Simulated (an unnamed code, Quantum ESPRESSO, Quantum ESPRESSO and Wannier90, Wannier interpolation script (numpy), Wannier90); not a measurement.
## AlRu: spin Hall conductivity from Wannier functions

How well does AlRu turn a charge current into a spin current?

Method: PBE, plane waves, spinors with spin–orbit coupling; Wannier interpolation, in Quantum ESPRESSO and Wannier90.

### Step 1. Starting point

It takes space group Pm-3m (No. 221, cubic). Conventional cell: a = 2.992 Å, b = 2.992 Å, c = 2.992 Å, α = 90.00°, β = 90.00°, γ = 90.00°. Nearest to Al lie 8 Ru at 2.59 Å. Nearest to Ru lie 8 Al at 2.59 Å. Farther neighbours are not listed.

The cell is taken from the Crystallography Open Database. 

### Step 2. The state with spin–orbit coupling

Without spin–orbit coupling the spin Hall conductivity of a non-magnetic crystal vanishes, so the run uses two-component states. It also sets the energy scale for the windows of the Wannier step.

Input file scf.in:

```
&control
  calculation = 'scf', prefix = 'w', outdir = './tmp', pseudo_dir = './pseudo'
/
&system
  ibrav = 0, nat = 2, ntyp = 2
  ecutwfc = 71
  occupations = 'smearing', smearing = 'fd', degauss = 0.003675
  nbnd = 37
  noncolin = .true., lspinorb = .true.
/
&electrons
  conv_thr = 1e-09, mixing_beta = 0.4, mixing_mode = 'plain', electron_maxstep = 100
/
CELL_PARAMETERS angstrom
 2.99160000 0.00000000 0.00000000
 0.00000000 2.99160000 0.00000000
 0.00000000 0.00000000 2.99160000
ATOMIC_SPECIES
 Al 1.0 Al.upf
 Ru 1.0 Ru.upf
ATOMIC_POSITIONS crystal
 Al 0.00000000 0.00000000 0.00000000
 Ru 0.50000000 0.50000000 0.50000000
K_POINTS automatic
 7 7 7 0 0 0
```

On the command line:

```bash
> OMP_NUM_THREADS=1 mpirun -n 2 pw.x -nk 2 -in scf.in > scf.out
```

The program printed:

```text
[excerpt: banner, timings and solver notes left out]
Program PWSCF v.7.5 starts
     bravais-lattice index     =            0
     lattice parameter (alat)  =       5.6533  a.u.
     unit-cell volume          =     180.6788 (a.u.)^3
     number of atoms/cell      =            2
     number of atomic types    =            2
     number of electrons       =        19.00
     number of Kohn-Sham states=           37
     kinetic-energy cutoff     =      71.0000  Ry
     charge density cutoff     =     284.0000  Ry
     scf convergence threshold =      1.0E-09
     mixing beta               =       0.4000
     number of iterations used =            8  plain     mixing
     Exchange-correlation= PBE
                           (   1   4   3   4   0   0   0)
     Non magnetic calculation with spin-orbit
     celldm(1)=   5.653305  celldm(2)=   0.000000  celldm(3)=   0.000000
     celldm(4)=   0.000000  celldm(5)=   0.000000  celldm(6)=   0.000000
     crystal axes: (cart. coord. in units of alat)
               a(1) = (   1.000000   0.000000   0.000000 )
               a(2) = (   0.000000   1.000000   0.000000 )
               a(3) = (   0.000000   0.000000   1.000000 )
     reciprocal axes: (cart. coord. in units 2 pi/alat)
               b(1) = (  1.000000  0.000000  0.000000 )
               b(2) = (  0.000000  1.000000  0.000000 )
               b(3) = (  0.000000  0.000000  1.000000 )
     PseudoPot. # 1 for Al read from file:
     ./pseudo/Al.upf
     Pseudo is Norm-conserving + core correction, Zval =  3.0
     Generated using ONCVPSP code by D. R. Hamann
     PseudoPot. # 2 for Ru read from file:
     ./pseudo/Ru.upf
     Pseudo is Norm-conserving + core correction, Zval = 16.0
     Generated using ONCVPSP code by D. R. Hamann
     atomic species   valence    mass     pseudopotential
     Al                3.00     1.00000     Al( 1.00)
     Ru               16.00     1.00000     Ru( 1.00)
     48 Sym. Ops., with inversion, found
   Cartesian axes
     site n.     atom                  positions (alat units)
         1        Al     tau(   1) = (   0.0000000   0.0000000   0.0000000  )
         2        Ru     tau(   2) = (   0.5000000   0.5000000   0.5000000  )
     number of k points=    20  Fermi-Dirac smearing, width (Ry)=  0.0037
                       cart. coord. in units 2pi/alat
        k(    1) = (   0.0000000   0.0000000   0.0000000), wk =   0.0029155
        k(    2) = (   0.0000000   0.0000000   0.1428571), wk =   0.0174927
[... cut ...]
    10.0849  10.0849  12.9292  12.9292  13.0288  13.0288  14.9521  14.9521
    15.2189  15.2189  15.2219  15.2219  21.5343  21.5343  21.5607  21.5607
    22.2107  22.2107  26.7262  26.7262  27.6894  27.6894  27.8387  27.8387
    34.3146  34.3146  34.3455  34.3455  36.6484
          k = 0.2857 0.2857 0.4286 (  1817 PWs)   bands (ev):
   -55.5401 -55.5401 -27.9694 -27.9694 -24.6319 -24.6319 -24.5777 -24.5777
    10.7162  10.7162  12.4879  12.4879  12.5873  12.5873  15.1143  15.1143
    15.3427  15.3427  16.8510  16.8510  19.4041  19.4041  21.9743  21.9743
    23.3515  23.3515  25.4136  25.4136  25.6681  25.6681  28.4424  28.4424
    34.5806  34.5806  34.9833  34.9833  36.8076
          k = 0.2857 0.4286 0.4286 (  1809 PWs)   bands (ev):
   -55.5349 -55.5349 -27.9837 -27.9837 -24.6504 -24.6504 -24.5961 -24.5961
    10.9147  10.9147  12.2269  12.2269  12.3543  12.3543  15.2851  15.2851
    16.9461  16.9461  17.5982  17.5982  19.4313  19.4313  20.6613  20.6613
    22.1059  22.1059  24.8055  24.8055  26.7050  26.7050  26.9989  26.9989
    32.0718  32.0718  36.8066  36.8066  39.1429
          k = 0.4286 0.4286 0.4286 (  1826 PWs)   bands (ev):
   -55.5299 -55.5299 -27.9978 -27.9978 -24.6421 -24.6421 -24.6417 -24.6417
    11.3754  11.3754  11.7188  11.7188  11.7833  11.7833  17.1191  17.1191
    17.2061  17.2061  18.7710  18.7710  19.4186  19.4186  20.7407  20.7407
    20.9463  20.9463  25.0504  25.0504  25.0718  25.0718  25.4877  25.4877
    29.3929  29.3929  40.4345  40.4362  40.4404
     the Fermi energy is    16.2278 ev
!    total energy              =    -206.88325161 Ry
     estimated scf accuracy    <          4.3E-10 Ry
     smearing contrib. (-TS)   =      -0.00119909 Ry
     internal energy E=F+TS    =    -206.88205252 Ry
     The total energy is F=E-TS. E is the sum of the following terms:
     one-electron contribution =     -69.24982831 Ry
     hartree contribution      =      45.50187438 Ry
     xc contribution           =     -36.51725537 Ry
     ewald contribution        =    -146.61684323 Ry
     convergence has been achieved in   8 iterations
     XML data file, charge density, pseudopotentials, collected wavefunctions
     Called by init_run:
     Called by electrons:
     Called by c_bands:
     Called by *egterg:
     Called by h_psi:
                                        0.00s GPU  (     365 calls)
     General routines
     Parallel routines
=------------------------------------------------------------------------------=
   JOB DONE.
=------------------------------------------------------------------------------=
=------------------------------------------------------------------------------=
   JOB DONE.
=------------------------------------------------------------------------------=
```

Elapsed: 13 s, on 2 MPI ranks of Arm Neoverse V2, shared host; 25 s of CPU time.

Read from the output:

```yaml
fermi_energy: 16.23 eV
```

The run, held to time reversal, converged; its Fermi energy lies at 16.23 eV on this program's zero.

### Step 3. Reference path

A path that lies mostly off the mesh serves as the test of the interpolation.

Input file bands.in:

```
&control
  calculation = 'bands', prefix = 'w', outdir = './tmp', pseudo_dir = './pseudo', verbosity = 'low'
/
&system
  ibrav = 0, nat = 2, ntyp = 2
  ecutwfc = 71
  occupations = 'smearing', smearing = 'fd', degauss = 0.003675
  nbnd = 37
  noncolin = .true., lspinorb = .true.
/
&electrons
  conv_thr = 1e-09, mixing_beta = 0.4, mixing_mode = 'plain', electron_maxstep = 100, diago_full_acc = .true.
/
CELL_PARAMETERS angstrom
 2.99160000 0.00000000 0.00000000
 0.00000000 2.99160000 0.00000000
 0.00000000 0.00000000 2.99160000
ATOMIC_SPECIES
 Al 1.0 Al.upf
 Ru 1.0 Ru.upf
ATOMIC_POSITIONS crystal
 Al 0.00000000 0.00000000 0.00000000
 Ru 0.50000000 0.50000000 0.50000000
K_POINTS crystal_b
6
 0.00000000 0.00000000 0.00000000 10
 0.00000000 0.50000000 0.00000000 10
 0.50000000 0.50000000 0.00000000 10
 0.00000000 0.00000000 0.00000000 10
 0.50000000 0.50000000 0.50000000 10
 0.00000000 0.50000000 0.00000000 10
```

On the command line:

```bash
> OMP_NUM_THREADS=1 mpirun -n 2 pw.x -nk 2 -in bands.in > bands.out
```

The program printed:

```text
[excerpt: banner, timings and solver notes left out]
[banner, memory and clock lines left out]
     bravais-lattice index     =            0
     lattice parameter (alat)  =       5.6533  a.u.
     unit-cell volume          =     180.6788 (a.u.)^3
     number of atoms/cell      =            2
     number of atomic types    =            2
     number of electrons       =        19.00
     number of Kohn-Sham states=           37
     kinetic-energy cutoff     =      71.0000  Ry
     charge density cutoff     =     284.0000  Ry
     Exchange-correlation= PBE
[...]
30.2677  30.2677  33.4467  33.4467  34.9513
          k = 0.0000 0.5000 0.0000 (  1840 PWs)   bands (ev):
   -55.5584 -55.5584 -27.9217 -27.9217 -24.6194 -24.6194 -24.4563 -24.4563
    10.3602  10.3602  10.7116  10.7116  13.4225  13.4225  14.5379  14.5379
    14.6591  14.6591  16.6467  16.6467  18.5009  18.5009  23.6829  23.6829
    27.1388  27.1388  27.3738  27.3738  28.8766  28.8766  28.9706  28.9706
    29.5351  29.5351  32.8686  32.8686  35.0242
     XML data file, pseudopotentials, collected wavefunctions
                                        0.00s GPU  (    1075 calls)
                                        0.00s GPU  (    1075 calls)
```

It took 30 s on 2 MPI ranks; 61 s of CPU time.

### Step 4. States on the Wannier mesh

This interface needs every point of a uniform mesh, without symmetry, and many empty states for the outer window.

Input file nscf.in:

```
&control
  calculation = 'nscf', prefix = 'w', outdir = './tmp', pseudo_dir = './pseudo', verbosity = 'low'
/
&system
  ibrav = 0, nat = 2, ntyp = 2
  ecutwfc = 71
  occupations = 'smearing', smearing = 'fd', degauss = 0.003675
  nbnd = 62
  noncolin = .true., lspinorb = .true.
  nosym = .true., noinv = .true.
/
&electrons
  conv_thr = 1e-09, mixing_beta = 0.4, mixing_mode = 'plain', electron_maxstep = 100, diago_full_acc = .true.
/
CELL_PARAMETERS angstrom
 2.99160000 0.00000000 0.00000000
 0.00000000 2.99160000 0.00000000
 0.00000000 0.00000000 2.99160000
ATOMIC_SPECIES
 Al 1.0 Al.upf
 Ru 1.0 Ru.upf
ATOMIC_POSITIONS crystal
 Al 0.00000000 0.00000000 0.00000000
 Ru 0.50000000 0.50000000 0.50000000
K_POINTS crystal
125
 0.0000000000 0.0000000000 0.0000000000 0.00800000
 0.0000000000 0.0000000000 0.2000000000 0.00800000
 0.0000000000 0.0000000000 0.4000000000 0.00800000
 ... (the rest of the uniform mesh)
```

On the command line:

```bash
> OMP_NUM_THREADS=1 mpirun -n 2 pw.x -nk 2 -in nscf.in > nscf.out
```

The program printed:

```text
[excerpt: banner, timings and solver notes left out]
[banner, memory and clock lines left out]
     bravais-lattice index     =            0
     lattice parameter (alat)  =       5.6533  a.u.
     unit-cell volume          =     180.6788 (a.u.)^3
     number of atoms/cell      =            2
     number of atomic types    =            2
     number of electrons       =        19.00
     number of Kohn-Sham states=           62
     kinetic-energy cutoff     =      71.0000  Ry
     charge density cutoff     =     284.0000  Ry
[...]
Dense  grid:    14531 G-vectors     FFT dimensions: (  32,  32,  32)
     The potential is recalculated from file :
     ./tmp/w.save/charge-density
     Starting wfcs are   28 randomized atomic wfcs +   34 random wfcs
     Band Structure Calculation
     End of band structure calculation
     Number of k-points >= 100: set verbosity='high' to print the bands.
     the Fermi energy is    16.3419 ev
     (compare with:    16.2278 eV, computed in scf)
     XML data file, pseudopotentials, collected wavefunctions
                                        0.00s GPU  (    2635 calls)
                                        0.00s GPU  (    2635 calls)
```

Run time: 2.7 min. Hardware: 2 MPI ranks; 5.4 min of CPU time.

### Step 5. Overlaps, projections and spin matrices

Overlaps between neighbouring points give spreads and the position operator; the spin matrices serve the spin current.

Input file pw2wan.in:

```
&inputpp
  outdir = './tmp', prefix = 'w', seedname = 'w'
  write_mmn = .true., write_amn = .true., write_spn = .true., spn_formatted = .true.
/
```

On the command line:

```bash
> OMP_NUM_THREADS=1 mpirun -n 2 pw2wannier90.x -in pw2wan.in > pw2wannier90.out
```

The program printed:

```text
[excerpt: banner, timings and solver notes left out]
[banner, memory and clock lines left out]
     Reading nscf_save data
     ./tmp/w.save/
     IMPORTANT: XC functional enforced from input :
     Exchange-correlation= PBE
                           (   1   4   3   4   0   0   0)
     Any further DFT definition will be discarded
     Please, verify this is what you really want
     Reading collected, re-writing distributed wavefunctions
      Spin CASE ( non-collinear )
  Wannier mode is: standalone
  -----------------
  *** Reading nnkp
  -----------------
[...]
0.000000    0.000000    0.000000  1  1  1    1.000000
[... cut ...]
  *** Compute  A projections
  Number of local k points =      125
  AMN calculated
  ---------------
  *** Compute  M
  ---------------
  Number of local k points =      125
  MMN calculated
  ------------------
  *** Compute  Spin
  ------------------
  Number of local k points =      125
  SPIN calculated
  *** Orbital terms are not computed
  *** SHC terms are not computed
  ----------------
  *** Write bands
  ----------------
  *** Plot info is not printed
  *** Parity info is not printed
  ------------
  *** Stop pp
  ------------
     Internal routines:
     Internal routines:
```

Wall time 35 s (2 MPI ranks).

### Step 6. Wannier90

Wannier90 first disentangles the subspace, then fixes the gauge.

Input file w.win:

```
num_wann = 26
num_bands = 54
exclude_bands = 1-8
dis_win_max = 52.15
dis_froz_max = 19.23
dis_num_iter = 200
dis_conv_tol = 1e-7
dis_mix_ratio = 0.8
num_iter = 200
conv_tol = 1e-6
conv_window = 4
num_print_cycles = 50
guiding_centres = true
spinors = true
spn_formatted = true
write_u_matrices = true
begin projections
f=0.000000,0.000000,0.000000:s;p
f=0.500000,0.500000,0.500000:s;p;d
end projections
begin unit_cell_cart
ang
 2.99160000 0.00000000 0.00000000
 0.00000000 2.99160000 0.00000000
 0.00000000 0.00000000 2.99160000
end unit_cell_cart
begin atoms_frac
Al 0.00000000 0.00000000 0.00000000
Ru 0.50000000 0.50000000 0.50000000
end atoms_frac
mp_grid = 5 5 5
begin kpoints
 0.0000000000 0.0000000000 0.0000000000
 0.0000000000 0.0000000000 0.2000000000
 0.0000000000 0.0000000000 0.4000000000
 ... (the rest of the uniform mesh)
end kpoints
```

On the command line:

```bash
> OMP_NUM_THREADS=1 mpirun -n 2 wannier90.x w > wannier90.out
```

The program printed:

```text
[excerpt: banners, tables of k-points and intermediate centres left out]
                                    SYSTEM
                                    ------
                              Lattice Vectors (Ang)
                    a_1     2.991600   0.000000   0.000000
                    a_2     0.000000   2.991600   0.000000
                    a_3     0.000000   0.000000   2.991600
                   Unit Cell Volume:      26.77383  (Ang^3)
                        Reciprocal-Space Vectors (Ang^-1)
                    b_1     2.100276   0.000000   0.000000
                    b_2     0.000000   2.100276   0.000000
                    b_3     0.000000   0.000000   2.100276
 *----------------------------------------------------------------------------*
 |   Site       Fractional Coordinate          Cartesian Coordinate (Ang)     |
 +----------------------------------------------------------------------------+
 | al   1   0.00000   0.00000   0.00000   |    0.00000   0.00000   0.00000    |
 | ru   1   0.50000   0.50000   0.50000   |    1.49580   1.49580   1.49580    |
 *----------------------------------------------------------------------------*
                                ------------
                                K-POINT GRID
                                ------------
             Grid size =  5 x  5 x  5      Total points =  125
 *---------------------------------- MAIN ------------------------------------*
 |  Number of Wannier Functions               :                26             |
 |  Number of Objective Wannier Functions     :                26             |
 |  Number of input Bloch states              :                54             |
[... cut ...]
[... further iterations ...]
 Initial State
[... further iterations ...]
    100    -0.349E-01     0.1334660691       30.5034112096       9.68  <-- CONV
    150    -0.197E-02     0.0465534785       29.8868275813      11.70  <-- CONV
    200    -0.290E-03     0.0120472319       29.8447053644      13.72  <-- CONV
 Final State
  WF centre and spread    1  ( -0.265472, -0.373359,  0.302854 )     1.19877556
  WF centre and spread    2  (  0.314817,  0.379036,  0.240731 )     1.19389592
  WF centre and spread    3  ( -0.114580, -0.073508, -0.529779 )     1.21192108
  WF centre and spread    4  (  0.053927,  0.034043, -0.542400 )     1.20132284
  WF centre and spread    5  (  0.539803, -0.053848,  0.070852 )     1.20558848
  WF centre and spread    6  ( -0.524886,  0.082850,  0.128503 )     1.19959699
  WF centre and spread    7  ( -0.149104,  0.506588,  0.146302 )     1.20179498
  WF centre and spread    8  (  0.146960, -0.501787,  0.161399 )     1.19800702
  WF centre and spread    9  (  2.151962,  1.176334,  1.457350 )     1.23377400
  WF centre and spread   10  (  1.503314,  1.493082,  2.233110 )     1.21983811
  WF centre and spread   11  (  1.462033,  1.539028,  0.758469 )     1.22446336
  WF centre and spread   12  (  0.768666,  1.543319,  1.474175 )     1.22258058
  WF centre and spread   13  (  1.833752,  2.084607,  1.514958 )     1.22081501
  WF centre and spread   14  (  2.227030,  1.487521,  1.484463 )     1.21729519
  WF centre and spread   15  (  0.969512,  1.016212,  1.486548 )     1.23062591
  WF centre and spread   16  (  1.447974,  0.760356,  1.487395 )     1.22580951
  WF centre and spread   17  (  1.520435,  1.466360,  2.228138 )     1.21485343
  WF centre and spread   18  (  1.507787,  1.497598,  0.770457 )     1.22143258
  WF centre and spread   19  (  1.502542,  1.496078,  1.488524 )     0.91737081
  WF centre and spread   20  (  1.482208,  1.496001,  1.518521 )     0.91940100
  WF centre and spread   21  (  1.495607,  1.478220,  1.457950 )     0.92121215
  WF centre and spread   22  (  1.495787,  1.495733,  1.502690 )     0.91748140
  WF centre and spread   23  (  1.529435,  1.284338,  1.519610 )     0.97106494
  WF centre and spread   24  (  1.513796,  2.220057,  1.494713 )     1.21589036
  WF centre and spread   25  (  1.000596,  1.930467,  1.548600 )     1.21933764
  WF centre and spread   26  (  1.514810,  1.467302,  1.495856 )     0.92055652
  Sum of centres and spreads ( 26.928709, 26.932629, 26.899988 )    29.84470536
         Spreads (Ang^2)       Omega I      =    23.056787703
        ================       Omega D      =     0.012250252
                               Omega OD     =     6.775667409
    Final Spread (Ang^2)       Omega Total  =    29.844705364
 Writing checkpoint file w.chk... done
 *---------------------------------------------------------------------------*
 |                               PLOTTING                                    |
 *---------------------------------------------------------------------------*
 *===========================================================================*
 *===========================================================================*
 All done: wannier90 exiting
```

Numbers from this step:

| Item | Value |
| --- | --- |
| gauge-invariant spread | 23.06 Å² |
| diagonal spread | 0.01225 Å² |
| off-diagonal spread | 6.776 Å² |
| total spread | 29.84 Å² |

(Part 1 of 3 ends here.)

[Logs and program files are shortened in this print: banners, set-up blocks, solver, clock and traceback lines can be left out without a mark of their own.]

[Logs are printed without paths, hosts, clocks, repeated set-up lines and the standing remarks that a program may print on its own settings, such as how far it seeks lower states.]

[Hosts, paths, dates, database ids (printed as entryN), source tags and the programs' standing remarks are cut or masked in the printed files.]

[Where a cell is said to come from a database of computed structures, the database is the Materials Project.]

[Lattice constants of own cells that a recipe calls measured were typed without a cited source.]
